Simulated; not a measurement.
# The self-interstitial Na_i (6-fold void) in Na3BrO (Pm-3m) at charge −1

Aim: the structure, spin and electronic states of Na_i (6-fold void) in Na3BrO (Pm-3m) with charge −1. The model is a cell of 60 host atoms with 1 Na put in.

Main program and level: unnamed code; plane-wave PAW DFT, PBEsol; relaxation and single points of a defect supercell at fixed charge in a uniform background.

## 1. The structure

The cell holds 61 atoms: 37 Na, 12 Br and 12 O. Its edges and angles: a = 10.156 Å, b = 12.847 Å, c = 9.084 Å, α = 90.0°, β = 90.0°, γ = 108.4°. It derives from Na3BrO (space group Pm-3m). Nearest the centre at fractional (0.833, 0.583, 0.000): Na61 at 0.00 Å, Na9 at 2.27 Å, Br42 at 2.27 Å, Na51 at 2.27 Å, Na36 at 2.27 Å, Br40 at 2.27 Å, Na37 at 2.27 Å, O15 at 3.21 Å. The cell carries charge −1.

Known beforehand: the electronic dielectric constant, 3.26, and the static one, 9.40, from a response run on this crystal (DFPT, PBEsol) at that run's own cell.

The cell's shortest repeat is 9.1 Å.

Spin is on, and the cell's moment is fixed at 2 μB.

## 2. Relaxing the atoms, PBEsol

Each atom starts 0.05 Å or so off its site in a random direction: a symmetric start keeps its symmetry, and would miss off-centre moves and Jahn–Teller distortions. Forces are taken at one point at (¼, ¼, ¼). The cell holds 1 electron more than the neutral one, with a uniform background that keeps it neutral on the whole. The moment is locked at 2 μB to get this spin state; other moments, where tried, are runs of their own.

Contents of qm1_M2.relax/input.yaml:

```yaml
crystal:
  lattice:
    - [9.08406599, 4.54203299, 0.0]
    - [-9.08406599, 9.08406599, 0.0]
    - [0.0, 0.0, 9.08406599]
  atoms:
    - { symbol: Na, position: [0.16666667, 0.16666667, 0.25] }
    - { symbol: Na, position: [0.5, 0.0, 0.25] }
    - { symbol: Na, position: [0.83333333, 0.33333333, 0.25] }
    - { symbol: Na, position: [0.16666667, 0.41666667, 0.25] }
    - { symbol: Na, position: [0.5, 0.25, 0.25] }
    - { symbol: Na, position: [0.83333333, 0.08333333, 0.25] }
    - { symbol: Na, position: [0.0, 0.25, 0.0] }
    - { symbol: Na, position: [0.33333333, 0.08333333, 0.0] }
    - { symbol: Na, position: [0.66666667, 0.41666667, 0.0] }
    - { symbol: Br, position: [0.0, 0.0, 0.0] }
    - { symbol: Br, position: [0.33333333, 0.33333333, 0.0] }
    - { symbol: Br, position: [0.66666667, 0.16666667, 0.0] }
    - { symbol: O, position: [0.0, 0.25, 0.25] }
    - { symbol: O, position: [0.33333333, 0.08333333, 0.25] }
    - { symbol: O, position: [0.66666667, 0.41666667, 0.25] }
    - { symbol: Na, position: [0.16666667, 0.16666667, 0.75] }
    - { symbol: Na, position: [0.5, 0.0, 0.75] }
    - { symbol: Na, position: [0.83333333, 0.33333333, 0.75] }
    - { symbol: Na, position: [0.16666667, 0.41666667, 0.75] }
    - { symbol: Na, position: [0.5, 0.25, 0.75] }
    - { symbol: Na, position: [0.83333333, 0.08333333, 0.75] }
    - { symbol: Na, position: [0.0, 0.25, 0.5] }
    - { symbol: Na, position: [0.33333333, 0.08333333, 0.5] }
    - { symbol: Na, position: [0.66666667, 0.41666667, 0.5] }
    - { symbol: Br, position: [0.0, 0.0, 0.5] }
    - { symbol: Br, position: [0.33333333, 0.33333333, 0.5] }
    - { symbol: Br, position: [0.66666667, 0.16666667, 0.5] }
    - { symbol: O, position: [0.0, 0.25, 0.75] }
    - { symbol: O, position: [0.33333333, 0.08333333, 0.75] }
    - { symbol: O, position: [0.66666667, 0.41666667, 0.75] }
    - { symbol: Na, position: [0.16666667, 0.66666667, 0.25] }
    - { symbol: Na, position: [0.5, 0.5, 0.25] }
    - { symbol: Na, position: [0.83333333, 0.83333333, 0.25] }
    - { symbol: Na, position: [0.16666667, 0.91666667, 0.25] }
    - { symbol: Na, position: [0.5, 0.75, 0.25] }
    - { symbol: Na, position: [0.83333333, 0.58333333, 0.25] }
    - { symbol: Na, position: [0.0, 0.75, 0.0] }
    - { symbol: Na, position: [0.33333333, 0.58333333, 0.0] }
    - { symbol: Na, position: [0.66666667, 0.91666667, 0.0] }
    - { symbol: Br, position: [0.0, 0.5, 0.0] }
    - { symbol: Br, position: [0.33333333, 0.83333333, 0.0] }
    - { symbol: Br, position: [0.66666667, 0.66666667, 0.0] }
    - { symbol: O, position: [0.0, 0.75, 0.25] }
    - { symbol: O, position: [0.33333333, 0.58333333, 0.25] }
    - { symbol: O, position: [0.66666667, 0.91666667, 0.25] }
    - { symbol: Na, position: [0.16666667, 0.66666667, 0.75] }
    - { symbol: Na, position: [0.5, 0.5, 0.75] }
    - { symbol: Na, position: [0.83333333, 0.83333333, 0.75] }
    - { symbol: Na, position: [0.16666667, 0.91666667, 0.75] }
    - { symbol: Na, position: [0.5, 0.75, 0.75] }
    - { symbol: Na, position: [0.83333333, 0.58333333, 0.75] }
    - { symbol: Na, position: [0.0, 0.75, 0.5] }
    - { symbol: Na, position: [0.33333333, 0.58333333, 0.5] }
    - { symbol: Na, position: [0.66666667, 0.91666667, 0.5] }
    - { symbol: Br, position: [0.0, 0.5, 0.5] }
    - { symbol: Br, position: [0.33333333, 0.83333333, 0.5] }
    - { symbol: Br, position: [0.66666667, 0.66666667, 0.5] }
    - { symbol: O, position: [0.0, 0.75, 0.75] }
    - { symbol: O, position: [0.33333333, 0.58333333, 0.75] }
    - { symbol: O, position: [0.66666667, 0.91666667, 0.75] }
    - { symbol: Na, position: [0.833333, 0.583333, 0.0] }
  host:
    repeats: [1, 2, 2]
    atoms:
      - { symbol: Na, position: [0.16666667, 0.33333333, 0.5] }
      - { symbol: Na, position: [0.5, 0.0, 0.5] }
      # ... 13 more atoms of the perfect host
total_charge: -1
basis:
  ecutwfc: 420
  xc_grid: 2
hamiltonian:
  xc: pbesol
kpoints:
  mp_grid: { grid: [1, 1, 1], shift: [0.25, 0.25, 0.25] }
magnetization:
  spin_polarized: true
  initial_magnetization: 2
  spin_locking: { lock_magnetization: hard }
scf:
  occupations: { method: fixed }
  max_iter: 100
output:
  forces: true
  charged_corrections:
    epsilon: 3.26
    static_epsilon: 9.4
    defect_position: [0.833333, 0.583333, 0.0]
relax:
  f_tol: 0.02
  max_steps: 80
  random_displacement: { amplitude: 0.05, seed: 6575 }
checkpoint:
  write: "../qm1_M2.relax.run"
  compress: false
  write_wavefunctions: true
  write_every: 100000
```

On the command line:

```bash
> dft run input.yaml --threads 4 --pin off --max-ram 7536MiB --backend cpu --events-out ev --progress --plain --runs-dir out
```

Numbers of over 12 decimals in the logs are rounded to 6 here.

What it wrote:

```text
[... repeated set-up lines and file paths are left out, and long positions are rounded to six places ...]
Engine: dft, aarch64-unknown-linux-gnu
Pseudopotentials: kind: paw
Pseudopotential: Na, paw, valence charge 9, recommended cutoff 420 eV (normal), Na.paw
Pseudopotential: Br, paw, valence charge 7, recommended cutoff 420 eV (normal), Br.paw
Pseudopotential: O, paw, valence charge 6, recommended cutoff 420 eV (normal), O.paw
Functional definition: PBEsol
  exchange = pbesol_x
  correlation = pbesol_c
Crystal: 61 atoms, lattice volume = 1124.429 Å³
Basis set: ecut = 420 eV, 22007 PW (Γ), exchange–correlation on 144×180×128 points (8 copies of the dense FFT grid, shifted against one another)
Bands: 307, of which v1, the nominal top of the filled ones, is band 245 counted from 1 (244 counted from 0)
Symmetry: 1 space group operations
k-points: 1
Non-local potential: Na, projectors of the file, l = 0: 3, l = 1: 2, l = 2: 1
Non-local potential: Br, projectors of the file, l = 0: 2, l = 1: 2, l = 2: 2
Non-local potential: O, projectors of the file, l = 0: 2, l = 1: 2, l = 2: 1
PAW form: soft (Blöchl's): semilocal exchange-correlation on the pseudo side does not see the compensation charge
PAW frozen core: Na, regenerated for the run's functional, and the local potential with it (the file was generated under x = pbe(κ = 0.804, μ = 0.219515), c = pbe(β = 0.066725))
PAW frozen core: Br, regenerated for the run's functional, and the local potential with it (the file was generated under x = pbe(κ = 0.804, μ = 0.219515), c = pbe(β = 0.066725))
PAW frozen core: O, regenerated for the run's functional, and the local potential with it (the file was generated under x = pbe(κ = 0.804, μ = 0.219515), c = pbe(β = 0.066725))
PAW one-centre angular grid: Na, 110 points (default); XC on 64 Gauss nodes
PAW one-centre angular grid: Br, 110 points (default); XC on 64 Gauss nodes
PAW one-centre angular grid: O, 110 points (default); XC on 64 Gauss nodes
Initial density: superposition of atomic densities (chi_scale 0.1, normalization cell, long waves kept (reshape's long-wave potential 0.22 eV rms))
Starting moments: Σ|m| = 2 μB on 61 of 61 sites
Initial wavefunctions: pseudopotential atomic-orbital guess
Functional: x = pbesol(κ = 0.804, μ = 0.123457), c = pbesol(β = 0.046)
SCF iter   1: F=—  HF=-94243.010999 eV  |F-HF|=—  |Δ(HF+E_count)|=         —  Δρ=3.75e-2 (↑3.37e-2 ↓3.75e-2)  dr2=6.60e1  dr2_m=7.72e-2  M=2.000 μB ∫|m|=2.001 μB  β_m=0.30  ethr=3.10e-3  ⟨swp⟩=5.0  Hψ=2049  notcnv=0  defer=118
preconditioner: auto → Resta (q_TF=auto, 2.376 Å⁻¹)  ε∞=4.2  [insulator: Δε(μ)=0.347 eV  Ē_g=7.465 eV  n_scr=252 (ndim 8)  ℏωp=13.4 eV  f_vac=0.000  ε∞_Penn≈4.2]
spin=Collinear: Resta preconditioning applied to the charge; magnetization (m = ρ↑ − ρ↓) channel mixes plain (no charge-response kernel on spin).
SCF iter   2: F=—  HF=-94227.433424 eV  |F-HF|=—  |Δ(HF+E_count)|=    1.56e1  Δρ=2.18e-2 (↑1.89e-2 ↓2.18e-2)  dr2=2.82e1  dr2_m=3.67e-2  M=2.000 μB ∫|m|=2.001 μB  β_m=0.52  ethr=3.10e-3  ⟨swp⟩=3.0  Hψ=1160  notcnv=0  defer=118
SCF iter   3: F=—  HF=-94216.713124 eV  |F-HF|=—  |Δ(HF+E_count)|=    1.07e1  Δρ=7.76e-3 (↑7.67e-3 ↓7.76e-3)  dr2=3.26e0  dr2_m=2.98e-3  M=2.000 μB ∫|m|=2.009 μB  β_m=0.58  ethr=3.10e-3  ⟨swp⟩=3.0  Hψ=939  notcnv=0  defer=118
SCF iter   4: F=—  HF=-94215.648840 eV  |F-HF|=—  |Δ(HF+E_count)|=    1.06e0  Δρ=3.51e-3 (↑3.29e-3 ↓3.51e-3)  dr2=1.01e0  dr2_m=4.23e-4  M=2.000 μB ∫|m|=2.017 μB  β_m=0.65  ethr=6.66e-4  ⟨swp⟩=2.0  Hψ=850  notcnv=0  defer=120
SCF iter   5: F=—  HF=-94215.398174 eV  |F-HF|=—  |Δ(HF+E_count)|=   2.51e-1  Δρ=1.13e-3 (↑1.05e-3 ↓1.13e-3)  dr2=5.35e-2  dr2_m=1.17e-4  M=2.000 μB ∫|m|=2.027 μB  β_m=0.81  ethr=2.07e-4  ⟨swp⟩=2.5  Hψ=653  notcnv=0  defer=120
SCF iter   6: F=—  HF=-94215.415923 eV  |F-HF|=—  |Δ(HF+E_count)|=   1.77e-2  Δρ=7.20e-4 (↑7.14e-4 ↓7.20e-4)  dr2=2.12e-2  dr2_m=4.26e-6  M=2.000 μB ∫|m|=2.027 μB  β_m=0.67  ethr=1.09e-5  ⟨swp⟩=3.0  Hψ=853  notcnv=0  defer=120
SCF iter   7: F=—  HF=-94215.413353 eV  |F-HF|=—  |Δ(HF+E_count)|=   2.57e-3  Δρ=2.19e-4 (↑2.19e-4 ↓2.16e-4)  dr2=2.17e-3  dr2_m=1.75e-6  M=2.000 μB ∫|m|=2.027 μB  β_m=0.69  ethr=4.33e-6  ⟨swp⟩=2.0  Hψ=695  notcnv=0  defer=120
SCF iter   8: F=—  HF=-94215.414460 eV  |F-HF|=—  |Δ(HF+E_count)|=   1.11e-3  Δρ=5.53e-5 (↑5.53e-5 ↓5.52e-5)  dr2=1.31e-4  dr2_m=2.70e-7  M=2.000 μB ∫|m|=2.027 μB  β_m=0.78  ethr=4.43e-7  ⟨swp⟩=2.0  Hψ=691  notcnv=0  defer=120
SCF iter   9: F=—  HF=-94215.414600 eV  |F-HF|=—  |Δ(HF+E_count)|=   1.40e-4  Δρ=1.84e-5 (↑1.84e-5 ↓1.84e-5)  dr2=1.66e-5  dr2_m=3.50e-8  M=2.000 μB ∫|m|=2.027 μB  β_m=0.88  ethr=2.67e-8  ⟨swp⟩=2.5  Hψ=660  notcnv=0  defer=120
SCF iter  10: F=—  HF=-94215.414617 eV  |F-HF|=—  |Δ(HF+E_count)|=   1.76e-5  Δρ=2.14e-5 (↑2.13e-5 ↓2.14e-5)  dr2=1.86e-5  dr2_m=2.06e-9  M=2.000 μB ∫|m|=2.027 μB  β_m=0.65  ethr=2.04e-9  ⟨swp⟩=4.0  Hψ=1676  notcnv=0
SCF iter  11: F=-94215.414614 eV  HF=-94215.414614 eV  |F-HF|=2.30e-7  |Δ(HF+E_count)|=   3.41e-6  Δρ=3.33e-6 (↑3.23e-6 ↓3.33e-6)  dr2=3.99e-7  dr2_m=1.95e-9  M=2.000 μB ∫|m|=2.027 μB  ethr=2.04e-9  ⟨swp⟩=2.0  Hψ=1729  notcnv=0
SCF 1 converged in 11 iterations: F = -94215.414614 eV  dr2 = 3.99e-7
  greatest PAW one-centre occupation: 1.001 electrons in one spin orbital (limit 2), on the Na atom at site 60 (counted from 0), in its partial waves of l = 1
relax step   1: F+E_penalty+E_count = -94215.41461406 eV  Δ(F+E_penalty+E_count) = +0.000e0 eV  max|allowed force component| = 3.255e0 eV/Å  Δτ_max = 0.0000 Å  (11 SCF iters, dr2 threshold 1.00e-5 eV, accepted)
[... the SCF cycles and remarks between the steps are left out from here to the last step ...]
relax step   2: F+E_penalty+E_count = -94217.05729187 eV  Δ(F+E_penalty+E_count) = -1.643e0 eV  max|allowed force component| = 1.418e0 eV/Å  Δτ_max = 0.1979 Å  (5 SCF iters, dr2 threshold 1.00e-4 eV, accepted)
relax step   3: F+E_penalty+E_count = -94218.09586227 eV  Δ(F+E_penalty+E_count) = -1.039e0 eV  max|allowed force component| = 6.000e-1 eV/Å  Δτ_max = 0.1967 Å  (6 SCF iters, dr2 threshold 1.00e-4 eV, accepted)
relax step   4: F+E_penalty+E_count = -94218.40988347 eV  Δ(F+E_penalty+E_count) = -3.140e-1 eV  max|allowed force component| = 1.545e-1 eV/Å  Δτ_max = 0.2000 Å  (6 SCF iters, dr2 threshold 6.44e-5 eV, accepted)
relax step   5: F+E_penalty+E_count = -94218.48144580 eV  Δ(F+E_penalty+E_count) = -7.156e-2 eV  max|allowed force component| = 1.849e-1 eV/Å  Δτ_max = 0.2000 Å  (8 SCF iters, dr2 threshold 1.58e-6 eV, accepted)
relax step   6: F+E_penalty+E_count = -94218.53733308 eV  Δ(F+E_penalty+E_count) = -5.589e-2 eV  max|allowed force component| = 1.283e-1 eV/Å  Δτ_max = 0.1952 Å  (8 SCF iters, dr2 threshold 2.27e-6 eV, accepted)
relax step   7: F+E_penalty+E_count = -94218.58509049 eV  Δ(F+E_penalty+E_count) = -4.776e-2 eV  max|allowed force component| = 8.778e-2 eV/Å  Δτ_max = 0.2000 Å  (6 SCF iters, dr2 threshold 7.92e-6 eV, accepted)
relax step   8: F+E_penalty+E_count = -94218.61822995 eV  Δ(F+E_penalty+E_count) = -3.314e-2 eV  max|allowed force component| = 9.574e-2 eV/Å  Δτ_max = 0.1962 Å  (8 SCF iters, dr2 threshold 3.61e-6 eV, accepted)
relax step   9: F+E_penalty+E_count = -94218.64165594 eV  Δ(F+E_penalty+E_count) = -2.343e-2 eV  max|allowed force component| = 2.565e-2 eV/Å  Δτ_max = 0.0851 Å  (6 SCF iters, dr2 threshold 4.29e-6 eV, accepted)
SCF iter   1: F=—  HF=-94218.645959 eV  |F-HF|=—  |Δ(HF+E_count)|=         —  Δρ=6.00e-4 (↑4.98e-4 ↓6.00e-4)  dr2=9.08e-3  dr2_m=4.86e-5  M=2.000 μB ∫|m|=2.028 μB  β_m=0.30  ethr=1.72e-5  ⟨swp⟩=5.5  Hψ=1564  notcnv=0  defer=120
SCF iter   2: F=—  HF=-94218.644150 eV  |F-HF|=—  |Δ(HF+E_count)|=   1.81e-3  Δρ=4.27e-4 (↑3.51e-4 ↓4.27e-4)  dr2=4.60e-3  dr2_m=2.56e-5  M=2.000 μB ∫|m|=2.028 μB  β_m=0.65  ethr=1.85e-6  ⟨swp⟩=1.5  Hψ=657  notcnv=0  defer=120
SCF iter   3: F=—  HF=-94218.642308 eV  |F-HF|=—  |Δ(HF+E_count)|=   1.84e-3  Δρ=9.21e-5 (↑9.21e-5 ↓8.61e-5)  dr2=3.44e-4  dr2_m=3.11e-7  M=2.000 μB ∫|m|=2.028 μB  β_m=0.56  ethr=9.38e-7  ⟨swp⟩=2.0  Hψ=990  notcnv=0  defer=120
SCF iter   4: F=—  HF=-94218.642240 eV  |F-HF|=—  |Δ(HF+E_count)|=   6.80e-5  Δρ=2.74e-5 (↑2.36e-5 ↓2.74e-5)  dr2=2.90e-5  dr2_m=1.97e-7  M=2.000 μB ∫|m|=2.028 μB  β_m=0.67  ethr=7.03e-8  ⟨swp⟩=2.0  Hψ=665  notcnv=0  defer=116
SCF iter   5: F=—  HF=-94218.643007 eV  |F-HF|=—  |Δ(HF+E_count)|=   7.67e-4  Δρ=7.79e-6 (↑7.07e-6 ↓7.79e-6)  dr2=2.46e-6  dr2_m=1.54e-8  M=2.000 μB ∫|m|=2.028 μB  β_m=0.82  ethr=5.92e-9  ⟨swp⟩=2.0  Hψ=914  notcnv=0  defer=115
SCF iter   6: F=—  HF=-94218.643008 eV  |F-HF|=—  |Δ(HF+E_count)|=   8.39e-7  Δρ=2.22e-6 (↑2.16e-6 ↓2.22e-6)  dr2=2.21e-7  dr2_m=3.71e-10  M=2.000 μB ∫|m|=2.028 μB  β_m=0.82  ethr=5.02e-10  ⟨swp⟩=2.0  Hψ=951  notcnv=0  defer=115
SCF iter   7: F=—  HF=-94218.643008 eV  |F-HF|=—  |Δ(HF+E_count)|=   5.51e-8  Δρ=2.01e-6 (↑2.01e-6 ↓2.01e-6)  dr2=1.69e-7  dr2_m=6.70e-11  M=2.000 μB ∫|m|=2.028 μB  β_m=0.67  ethr=2.04e-11  ⟨swp⟩=3.0  Hψ=1600  notcnv=0
SCF iter   8: F=-94218.643008 eV  HF=-94218.643008 eV  |F-HF|=3.71e-9  |Δ(HF+E_count)|=   1.93e-8  Δρ=4.78e-7 (↑4.78e-7 ↓4.76e-7)  dr2=1.01e-8  dr2_m=1.11e-11  M=2.000 μB ∫|m|=2.028 μB  ethr=2.04e-11  ⟨swp⟩=1.0  Hψ=1299  notcnv=0
SCF 10 converged in 8 iterations: F = -94218.643008 eV  dr2 = 1.01e-8
relax step  10: F+E_penalty+E_count = -94218.64300820 eV  Δ(F+E_penalty+E_count) = -1.352e-3 eV  max|allowed force component| = 4.232e-3 eV/Å  Δτ_max = 0.0308 Å  (8 SCF iters, accepted)
NSCF: frozen V_eff on 1 k-points
the band table was solved once a step of the walk had ended and its energy, with any forces and stress, was formed, with the checks that follow a solve (2427 applications of the Hamiltonian). They found nothing against the state; [...]
SCF converged after 8 iterations
Stability checked in part: among states of this total moment the steps that led to this state did not find it unstable. No probe was made; neither looks for a lower state of another moment (fixed_total_moment; see scf.lower_state_search)
Magnetization: 2.0000 μB (246.0000 up, 244.0000 down)
Absolute magnetization: 2.0317 μB (∫|ρ↑−ρ↓|, with the PAW one-centre terms)
Spin contamination: 0.0019 ħ² per cell (⟨S²⟩ above its minimum at these occupations)
Per-site moments (μB) at R_I (Å): [(0.00466347, 0.933318), (0.00428934, 0.932740), (0.00479736, 0.933852), [... 58 left out ...]
Free energy (F): -94218.643008 eV
Harris-Foulkes:  -94218.643008 eV  (|F-HF|=3.71e-9)
Internal energy: -94218.643008 eV  (E = F + TS)
E sigma→0 (E₀):  -94218.643008 eV
Fermi energy:    6.576404 (↑ 6.783632, ↓ 3.660729) eV
--- Per-component energies (eV) ---
  E_band       = -7738.682927
  E_kinetic    = 8199.477311
  E_local      = -54758.785145  (includes V_loc(G=0)·N_el)
  E_nonlocal   = 5728.164117
  E_hartree    = 19670.301836
  E_xc         = -5469.363589
  E_vxc        = -4252.909162  (∫ρ·V_xc dr)
  E_paw        = -37631.109479  (= ΣΔE_a)
  E_vpaw       = -1995.261669  (= ΣTr[D̂ρ^β])
  E_aug_tail   = 0.028097  (compensation charges beyond the density's cutoff)
  E_ewald      = -29960.910526
  E_core_change = 3.554368  (= ΣΔE_core)
  E_smearing   = -0.000000  (= −TS)
  E_closure    = 0.000000  (closes the sum)
  E_deformation_potential = -11.616308  (in the stress; not in F)
  Σ components = -94218.643008   (vs F -94218.643008, Δ=0.00e0)
--- Forces (eV/Å), atoms counted from 1 ---
  atom   1  Na     0.00001086    -0.00069877    -0.00036966
  atom   2  Na     0.00063084    -0.00111978    -0.00054728
  [... 6 atoms left out ...]
  atom   9  Na    -0.00060024     0.00056248    -0.00009151
  [... 5 atoms left out ...]
  atom  15  O     -0.00020174     0.00001556    -0.00111366
  [... 14 atoms left out ...]
  atom  30  O     -0.00038721    -0.00037534     0.00084362
  [... 5 atoms left out ...]
  atom  36  Na    -0.00064053     0.00036752    -0.00084714
  atom  37  Na    -0.00006648     0.00093036     0.00011278
  [... 2 atoms left out ...]
  atom  40  Br    -0.00077344    -0.00060791    -0.00056304
  [... 1 atom left out ...]
  atom  42  Br     0.00267544    -0.00212849    -0.00013198
  atom  43  O      0.00045910     0.00074545     0.00052763
  [... 7 atoms left out ...]
  atom  51  Na    -0.00047083     0.00012618     0.00124665
  [... 9 atoms left out ...]
  atom  61  Na    -0.00016866     0.00423187     0.00043586
  max |Σ_I F_I| component: 1.79e-5 eV/Å
--- Charged-cell corrections in eV (Makov–Payne, q = -1.000 e, ε = 9.400) ---
  F (periodic)     = -94218.643008  (uncorrected; the corrections below are reported, never added to it)
  E_corr1          = +0.204511  (monopole, q²α_M/2εL)
  F Makov-Payne    = -94218.438497  (F + E_corr1; no measured alignment; for a localised charge, not one spread in a band: unchecked)
  no potential alignment in this run, which stands beside a crystal: run the host's input off dft write-host-input, and read the two finished runs by dft place-levels (neither reads a slab, a wire or a sheet, whose cell leaves a vacuum)
--- Band table (eV) ---
  k-point 0 ↑: bands = ["-47.2152", "-47.1503", "-47.0896", "-46.5770", [... 299 left out ...] "11.3335", "11.3715", "11.4042", "11.4861"]
  k-point 0 ↓: bands = ["-47.2046", "-47.1422", "-47.0817", "-46.5693", [... 299 left out ...] "11.4395", "11.4734", "11.5067", "11.5872"]
--- Relaxed structure (10 steps of the walk, 10 accepted, 0 SCFs on fresh bases) ---
  F+E_penalty+E_count = -94218.64300820 eV   max|allowed force component| = 4.232e-3 eV/Å
  atoms:
    - { symbol: Na, position: [0.163356, 0.164117, 0.249001] }
    - { symbol: Na, position: [0.498915, -0.001528, 0.250664] }
    [... 6 atoms left out ...]
    - { symbol: Na, position: [0.661162, 0.411760, 0.000152] }
    [... 5 atoms left out ...]
    - { symbol: O, position: [0.664477, 0.414462, 0.250745] }
    [... 14 atoms left out ...]
    - { symbol: O, position: [0.664540, 0.414566, 0.749560] }
    [... 5 atoms left out ...]
    - { symbol: Na, position: [0.826788, 0.577177, 0.283372] }
    - { symbol: Na, position: [0.084124, 0.835751, -1.8482656380593108e-5] }
    [... 2 atoms left out ...]
    - { symbol: Br, position: [0.008879, 0.481959, 8.772999931954095e-5] }
    [... 1 atom left out ...]
    - { symbol: Br, position: [0.641278, 0.665281, -0.000125] }
    - { symbol: O, position: [-0.002657, 0.747244, 0.223447] }
    [... 7 atoms left out ...]
    - { symbol: Na, position: [0.826104, 0.577618, 0.716725] }
    [... 9 atoms left out ...]
    - { symbol: Na, position: [0.909345, 0.657870, 3.884193814959862e-5] }
```

Wall time 5.2 min (4 threads of Arm Neoverse V1, shared host); peak memory 3.6 GiB; 20 min of CPU time.

(Continued in part 2 of 2.)

[Logs are printed without paths, hosts, clocks, repeated set-up lines and the standing remarks that a program may print on its own settings, such as how far it seeks lower states.]

[Hosts, paths, dates, database ids (printed as entryN), source tags and the programs' standing remarks are cut or masked in the printed files.]

[A defect's name tells the site on which it was built; relaxed atoms can leave that site.]

[For some hosts the program warned that the k-mesh of the response run may be too coarse for force constants and the static dielectric constant; such warnings are not shown here.]
